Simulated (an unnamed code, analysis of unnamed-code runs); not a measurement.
# monolayer ZrS2 with S_Zr

Question: what does S_Zr cost in monolayer ZrS2, which spin state does it take, and where do its states lie against the vacuum level? Model: a cell of 27 host atoms with 1 Zr taken out and 1 S put in, with vacuum above and below.

Calculated with the unnamed code; plane-wave PAW DFT, PBEsol and LDA; supercells relaxed in a periodic cell with vacuum, the primitive cell and the final single points with the Coulomb interaction cut along the normal.

### 1. The structure

The cell holds 27 atoms: 8 Zr and 19 S. Its edges and angles: a = 10.898 Å, b = 10.898 Å, c = 33.000 Å, α = 90.0°, β = 90.0°, γ = 120.0°. It derives from ZrS2 (ZrS2 monolayer (from P-3m1)), repeated 3×3×1. Vacuum lies along c. Nearest the centre at fractional (0.667, 0.667, 0.500): S22 at 0.00 Å, S26 at 2.55 Å, S27 at 2.55 Å, S23 at 2.55 Å, S18 at 2.55 Å, S14 at 2.55 Å, S15 at 2.55 Å, Zr7 at 3.63 Å.

Coordinates:

```xyz
27
Lattice="10.8980 0.0000 0.0000 -5.4490 9.4379 0.0000 0.0000 0.0000 33.0000" Properties=species:S:1:pos:R:3
Zr   -1.8163    3.1460   16.5000
S     0.0000    2.0973   15.0522
S     1.8163    1.0487   17.9478
Zr   -3.6327    6.2919   16.5000
S    -1.8163    5.2433   15.0522
S     0.0000    4.1946   17.9478
Zr   -5.4490    9.4379   16.5000
S    -3.6327    8.3893   15.0522
S    -1.8163    7.3406   17.9478
Zr    1.8163    3.1460   16.5000
S     3.6327    2.0973   15.0522
S     5.4490    1.0487   17.9478
Zr    0.0000    6.2919   16.5000
S     1.8163    5.2433   15.0522
S     3.6327    4.1946   17.9478
Zr   -1.8163    9.4379   16.5000
S     0.0000    8.3893   15.0522
S     1.8163    7.3406   17.9478
Zr    5.4490    3.1460   16.5000
S     7.2653    2.0973   15.0522
S     9.0816    1.0487   17.9478
S     3.6327    6.2919   16.5000
S     5.4490    5.2433   15.0522
S     7.2653    4.1946   17.9478
Zr    1.8163    9.4379   16.5000
S     3.6327    8.3893   15.0522
S     5.4490    7.3406   17.9478
```

The cell's shortest repeat is 10.9 Å.

### 2. The perfect sheet

One layer is cut from the bulk crystal and relaxed, atoms and in-plane cell, with the Coulomb interaction cut along the normal so that the layer doesn't feel its images.

cell/input.yaml

```yaml
crystal:
  lattice:
    - [3.691383, 0.0, 0.0]
    - [-1.845691, 3.196831, 0.0]
    - [0.0, 0.0, 26.874465]
  atoms:
    - { symbol: Zr, position: [0.0, 1.0, 0.5] }
    - { symbol: S, position: [0.3333333, 0.6666667, 0.4465205] }
    - { symbol: S, position: [0.6666667, 0.3333333, 0.5534795] }
  periodic: [true, true, false]
basis:
  ecutwfc: 420
  xc_grid: 2
hamiltonian:
  xc: pbesol
kpoints:
  mp_grid: { grid: [10, 10, 1] }
scf:
  occupations: { method: fermi_dirac, width: 0.02 }
  max_iter: 100
relax:
  f_tol: 0.005
  max_steps: 60
  cell: {}
output:
  forces: true
checkpoint:
  write: "../cell.run"
  compress: false
  write_wavefunctions: false
  write_every: 100000
```

On the command line:

```bash
dft run input.yaml --threads 4 --pin off --max-ram 9420MiB --backend cpu --events-out ev --progress --plain --runs-dir out
```

Numbers of over 12 decimals in the logs are rounded to 6 here.

Log:

```text
[... repeated set-up lines and file paths are left out, and long positions are rounded to six places ...]
Warning: crystal.periodic: the lattice vector that does not repeat stood 0.000° off the slab's normal, 26.874 Å along it as the deck builds it. [...]
crystal.periodic: the lattice vector that does not repeat stood 0.000° off the slab's normal, 26.874 Å along it as the deck builds it. [...]
Engine: dft, aarch64-unknown-linux-gnu
Pseudopotentials: kind: paw
Pseudopotential: Zr, paw, valence charge 12, recommended cutoff 420 eV (normal), Zr.paw
Pseudopotential: S, paw, valence charge 6, recommended cutoff 420 eV (normal), S.paw
Functional definition: PBEsol
  exchange = pbesol_x
  correlation = pbesol_c
Crystal: 3 atoms, lattice volume = 348.699 Å³
Basis set: ecut = 420 eV, 6807 PW (Γ), exchange–correlation on 50×50×400 points (8 copies of the dense FFT grid, shifted against one another)
Bands: 16, of which v1, the nominal top of the filled ones, is band 12 counted from 1 (11 counted from 0)
Symmetry: 12 space group operations
Space group: P-3m1 (ITA 164), of the structure as read, at distance tolerance 7.0e-5 Å
k-points: 14 of 100
Non-local potential: Zr, projectors of the file, l = 0: 3, l = 1: 2, l = 2: 2, l = 3: 2
Non-local potential: S, projectors of the file, l = 0: 2, l = 1: 2, l = 2: 2
PAW form: soft (Blöchl's): semilocal exchange-correlation on the pseudo side does not see the compensation charge
PAW frozen core: Zr, regenerated for the run's functional, and the local potential with it (the file was generated under x = pbe(κ = 0.804, μ = 0.219515), c = pbe(β = 0.066725))
PAW frozen core: S, regenerated for the run's functional, and the local potential with it (the file was generated under x = pbe(κ = 0.804, μ = 0.219515), c = pbe(β = 0.066725))
PAW one-centre angular grid: Zr, 590 points (default); XC on 64 Gauss nodes
PAW one-centre angular grid: S, 110 points (default); XC on 64 Gauss nodes
Initial density: superposition of atomic densities (neutral atoms: chi_scale 0, normalization atom), corrected by the library's trained network
Initial wavefunctions: pseudopotential atomic-orbital guess
Functional: x = pbesol(κ = 0.804, μ = 0.123457), c = pbesol(β = 0.046)
SCF iter   1: F=—  HF=-5903.101713 eV  |F-HF|=—  |Δ(HF+E_count)|=         —  Δρ=2.48e-3  dr2=4.20e-2  ethr=1.77e-3  ⟨swp⟩=13.5  Hψ=2078  notcnv=0
preconditioner: auto → none  [insulator: Δε(μ)=1.083 eV  Ē_g=7.597 eV  σ=0.020 eV  W_gap=1.00  n_scr=16 (ndim 8)  ℏωp=8.0 eV  f_vac=0.772  D(μ)=0.00/eV (n_scr^D=0)  ε∞_Penn≈2.1]
SCF iter   2: F=—  HF=-5903.102416 eV  |F-HF|=—  |Δ(HF+E_count)|=   7.02e-4  Δρ=2.01e-3  dr2=4.56e-2  ethr=1.75e-4  ⟨swp⟩=4.7  Hψ=697  notcnv=0
[...]
relax step   1: F+E_penalty+E_count = -5903.09398893 eV  Δ(F+E_penalty+E_count) = +0.000e0 eV  max|allowed force component| = 1.897e-1 eV/Å  Δτ_max = 0.0000 Å  P = -1.850 N/m  Ω = 348.699 Å³  fix = [c, alpha, beta]  reactions: c -0.000 N/m  (7 SCF iters, dr2 threshold 1.00e-7 eV, accepted)
[...]
relax step   2: F+E_penalty+E_count = -5903.11164949 eV  Δ(F+E_penalty+E_count) = -1.766e-2 eV  max|allowed force component| = 1.556e-1 eV/Å  Δτ_max = 0.0057 Å  P = +0.251 N/m  Ω = 338.810 Å³  energy of the carried Pulay correction = +1.764e-4 eV  fix = [c, alpha, beta]  reactions: c +0.000 N/m  (6 SCF iters, dr2 threshold 3.00e-7 eV, accepted)
[...]
relax step   5: F+E_penalty+E_count = -5903.11373410 eV  Δ(F+E_penalty+E_count) = +1.787e-4 eV  max|allowed force component| = 2.629e-3 eV/Å  Δτ_max = 0.0000 Å  P = +0.026 N/m  Ω = 337.692 Å³  fix = [c, alpha, beta]  reactions: c +0.000 N/m  stress off target by 2.57e-2 N/m on what of the cell is left free  SCF on the basis re-selected at this cell (its energy is not comparable with the rows above)  (6 SCF iters)
basis re-selected at this cell: Δ(F+E_penalty+E_count) = +1.787e-4 eV, ΔP = -0.001 N/m vs the last step (what re-selecting the basis moved, of the pressure what is left beyond the Pulay correction that the steps carried, after the strain that the cell walked [...]
SCF converged after 6 iterations
Free energy (F): -5903.113734 eV
Harris-Foulkes:  -5903.113734 eV  (|F-HF|=6.37e-12)
Internal energy: -5903.113734 eV  (E = F + TS)
E sigma→0 (E₀):  -5903.113734 eV
Fermi energy:    -5.865735 eV
--- Per-component energies (eV) ---
  E_band       = -484.528552
  E_kinetic    = 546.845059
  E_local      = -28575.101988  (includes V_loc(G=0)·N_el)
  E_nonlocal   = 136.645928
  E_hartree    = 13931.776522
  E_xc         = -353.434082
  E_vxc        = -365.896187  (∫ρ·V_xc dr)
  E_paw        = -4067.733252  (= ΣΔE_a)
  E_vpaw       = -90.574337  (= ΣTr[D̂ρ^β])
  E_aug_tail   = 0.000025  (compensation charges beyond the density's cutoff)
  E_ewald      = 12477.598434
  E_core_change = 0.289619  (= ΣΔE_core)
  E_smearing   = -0.000000  (= −TS)
  E_closure    = -0.000000  (closes the sum)
  Σ components = -5903.113734   (vs F -5903.113734, Δ=0.00e0)
--- Forces (eV/Å), atoms counted from 1 ---
  atom   1  Zr     0.00000000    -0.00000000     0.00000000
  atom   2  S     -0.00000000    -0.00000000    -0.00262925
  atom   3  S      0.00000000     0.00000000     0.00262925
  max |Σ_I F_I| component: 1.85e-17 eV/Å
--- 2D stress c σ (N/m, compression-positive) ---
        0.025726       0.000000       0.000000
        0.000000       0.025726      -0.000000
        0.000000      -0.000000       0.000000
  P = ½ c Tr σ = 0.0257 N/m
--- Relaxed structure (4 steps of the walk, 4 accepted, 1 SCFs on fresh bases) ---
  F+E_penalty+E_count = -5903.11373410 eV   max|allowed force component| = 2.629e-3 eV/Å   (the final SCF, on the basis selected at the relaxed cell)
  cell:  # Å, volume = 337.6920 Å³
    - [3.632655, -2.840824921906978e-7, 0]
    - [-1.816327, 3.145972, 0]
    - [0, 0, 29.54893180387]
  atoms:
    - { symbol: Zr, position: [0, 1.0, 0.454745] }
    - { symbol: S, position: [0.333333, 0.666667, 0.405749] }
    - { symbol: S, position: [0.666667, 0.333333, 0.503741] }
```

It took 8.3 s on 4 threads of Arm Neoverse V1, shared host; peak memory 0.61 GiB.

The in-plane vectors went from 3.691 and 3.691 Å, as in the bulk, to 3.633 and 3.633 Å; the layer is 2.90 Å thick between its outer atoms.

### 3. Does the sheet stay flat and symmetric?

The defect-free supercell is relaxed from atoms displaced by 0.08 Å at random. A buckling or a charge-density wave of the sheet itself would otherwise be counted to the defect.

pristine.relax/input.yaml

```yaml
crystal:
  lattice:
    - [10.897965383, -8.522e-07, 0.0]
    - [-5.4489819534, 9.4379152974, 0.0]
    - [0.0, 0.0, 15.0]
  atoms:
    - { symbol: Zr, position: [0.0, 0.3333333333, 0.5] }
    - { symbol: S, position: [0.1111111111, 0.2222222222, 0.4034820293] }
    - { symbol: S, position: [0.2222222222, 0.1111111111, 0.5965179707] }
    - { symbol: Zr, position: [0.0, 0.6666666667, 0.5] }
[... 17 atom lines left out ...]
    - { symbol: Zr, position: [0.6666666667, 0.6666666667, 0.5] }
    - { symbol: S, position: [0.7777777778, 0.5555555556, 0.4034820293] }
    - { symbol: S, position: [0.8888888889, 0.4444444444, 0.5965179707] }
    - { symbol: Zr, position: [0.6666666667, 1.0, 0.5] }
    - { symbol: S, position: [0.7777777778, 0.8888888889, 0.4034820293] }
    - { symbol: S, position: [0.8888888889, 0.7777777778, 0.5965179707] }
basis:
  ecutwfc: 420
  xc_grid: 2
hamiltonian:
  xc: pbesol
kpoints:
  mp_grid: { grid: [2, 2, 1] }
scf:
  occupations: { method: fermi_dirac, width: 0.01 }
  max_iter: 100
output:
  forces: true
relax:
  f_tol: 0.015
  max_steps: 100
  random_displacement: { amplitude: 0.08, seed: 4607 }
```

Log:

```text
[...]
Crystal: 27 atoms, lattice volume = 1542.811 Å³
Basis set: ecut = 420 eV, 30183 PW (Γ), exchange–correlation on 150×150×216 points (8 copies of the dense FFT grid, shifted against one another)
Bands: 135, of which v1, the nominal top of the filled ones, is band 108 counted from 1 (107 counted from 0)
Symmetry: 1 space group operations
k-points: 4
[...]
SCF iter   1: F=—  HF=-53127.267802 eV  |F-HF|=—  |Δ(HF+E_count)|=         —  Δρ=3.20e-3  dr2=3.04e-1  ethr=1.77e-3  ⟨swp⟩=7.0  Hψ=2286  notcnv=0  defer=44
[...]
SCF iter   8: F=-53127.212839 eV  HF=-53127.212839 eV  |F-HF|=7.41e-9  |Δ(HF+E_count)|=   1.40e-7  Δρ=4.47e-6  dr2=5.96e-7  ethr=2.60e-9  ⟨swp⟩=4.0  Hψ=1476  notcnv=0
SCF 1 converged in 8 iterations: F = -53127.212839 eV  dr2 = 5.96e-7
[...]
- { symbol: Zr, position: [-0.000354, 0.666360, 0.499905] }
    - { symbol: S, position: [0.110724, 0.555336, 0.403290] }
    - { symbol: S, position: [0.221792, 0.444179, 0.596228] }
    - { symbol: Zr, position: [-0.000355, 0.999717, 0.499630] }
    - { symbol: S, position: [0.110736, 0.888505, 0.403269] }
    - { symbol: S, position: [0.221941, 0.777561, 0.596227] }
    - { symbol: Zr, position: [0.332979, 0.333065, 0.499928] }
    - { symbol: S, position: [0.444126, 0.222049, 0.403341] }
    - { symbol: S, position: [0.555105, 0.110787, 0.596246] }
    - { symbol: Zr, position: [0.333002, 0.666403, 0.499723] }
[...]
- { symbol: Zr, position: [0.332957, 0.999712, 0.499646] }
[...]
- { symbol: Zr, position: [0.666283, 0.333027, 0.499824] }
[...]
- { symbol: Zr, position: [0.666342, 0.666396, 0.499580] }
    - { symbol: S, position: [0.777491, 0.555222, 0.403310] }
    - { symbol: S, position: [0.888554, 0.444073, 0.596254] }
    - { symbol: Zr, position: [0.666312, 0.999729, 0.499870] }
    - { symbol: S, position: [0.777383, 0.888670, 0.403218] }
    - { symbol: S, position: [0.888453, 0.777536, 0.596175] }
[key lines of the parts left out:]
SCF converged after 7 iterations
Free energy (F): -53127.920729 eV
Fermi energy:    -0.594093 eV
```

Elapsed: 64 s, on 4 threads; peak memory 4.1 GiB.

A first try of the k-points missed the dense mesh's energy by 64 meV an atom, so the mesh was refined. At a 2×2×1 Γ-centred mesh the symmetric supercell lies within 4 meV an atom of the primitive cell's dense mesh.

It returns to the energy of the symmetric cell, so the symmetric sheet is kept as the host.

### 4. Band edges against the vacuum level

With the interaction cut along the normal, the potential far from the sheet is the zero of energy, so band edges and defect states of different cells share one scale, as long as a cell has no dipole along the normal.

host/input.yaml

```yaml
crystal:
  lattice:
    - [3.6326551277, -2.841e-07, 0.0]
    - [-1.8163273178, 3.1459717658, 0.0]
    - [0.0, 0.0, 33.0]
  atoms:
    - { symbol: Zr, position: [0.0, 1.0, 0.5] }
    - { symbol: S, position: [0.3333333333, 0.6666666667, 0.4561281952] }
    - { symbol: S, position: [0.6666666667, 0.3333333333, 0.5438718048] }
  periodic: [true, true, false]
basis:
  ecutwfc: 420
  xc_grid: 2
hamiltonian:
  xc: pbesol
kpoints:
  mp_grid: { grid: [6, 6, 1] }
  band_path: { path: [VBM, CBM], npoints: 1 }
scf:
  occupations: { method: fixed }
  max_iter: 100
output:
  forces: true
  eigenvalues: true
  write_potential: true
  volumetric_format: npy
```

Log:

```text
[...]
Crystal: 3 atoms, lattice volume = 377.132 Å³
Basis set: ecut = 420 eV, 7287 PW (Γ), exchange–correlation on 50×50×450 points (8 copies of the dense FFT grid, shifted against one another)
Bands: 16, of which v1, the nominal top of the filled ones, is band 12 counted from 1 (11 counted from 0)
Symmetry: 12 space group operations
[...]
k-points: 7 of 36
[...]
SCF iter   1: F=—  HF=-5903.107837 eV  |F-HF|=—  |Δ(HF+E_count)|=         —  Δρ=2.14e-3  dr2=3.24e-2  ethr=1.77e-3  ⟨swp⟩=7.1  Hψ=719  notcnv=0  defer=13
[...]
SCF iter   7: F=-5903.102296 eV  HF=-5903.102296 eV  |F-HF|=3.85e-9  |Δ(HF+E_count)|=   1.08e-7  Δρ=8.30e-7  dr2=4.99e-9  ethr=4.17e-10  ⟨swp⟩=24.6  Hψ=1412  notcnv=0
SCF 1 converged in 7 iterations: F = -5903.102296 eV  dr2 = 4.99e-9
[...]
NSCF: frozen V_eff on 7 k-points
[...]
WARN: The output density's exchange-correlation potential varies sharply where the density is thin. Do not read a vacuum level from v_tot or v_xc, or from such a field of the output density. [...]
SCF converged after 7 iterations
Free energy (F): -5903.102296 eV
[...]
Internal energy: -5903.102296 eV  (E = F + TS)
E sigma→0 (E₀):  -5903.102296 eV
Fermi energy:    -6.375083 eV
[...]
--- Forces (eV/Å), atoms counted from 1 ---
  atom   1  Zr    -0.00000000     0.00000000     0.00000000
  atom   2  S     -0.00000000     0.00000000     0.00825610
  atom   3  S     -0.00000000    -0.00000000    -0.00825610
  max |Σ_I F_I| component: 5.55e-17 eV/Å
--- Band table (eV; the first three rows and the last of 7) ---
[...]
[... further k-points left out ...]
```

Wall time 2.8 s (4 threads); peak memory 0.59 GiB.

The band edges were searched for over the zone, on the density of this mesh. The valence top lies 6.38 eV and the conduction bottom 5.34 eV below the vacuum level: a gap of 1.03 eV.

(Continued in part 2 of 2.)

[Logs are printed without paths, hosts, clocks, repeated set-up lines and the standing remarks that a program may print on its own settings, such as how far it seeks lower states.]

[Hosts, paths, dates, database ids (printed as entryN), source tags and the programs' standing remarks are cut or masked in the printed files.]

[Maps of the electrostatic potential energy from the unnamed code leave out the sawtooth potential of an applied field or a dipole correction, so their vacuum need not be flat.]
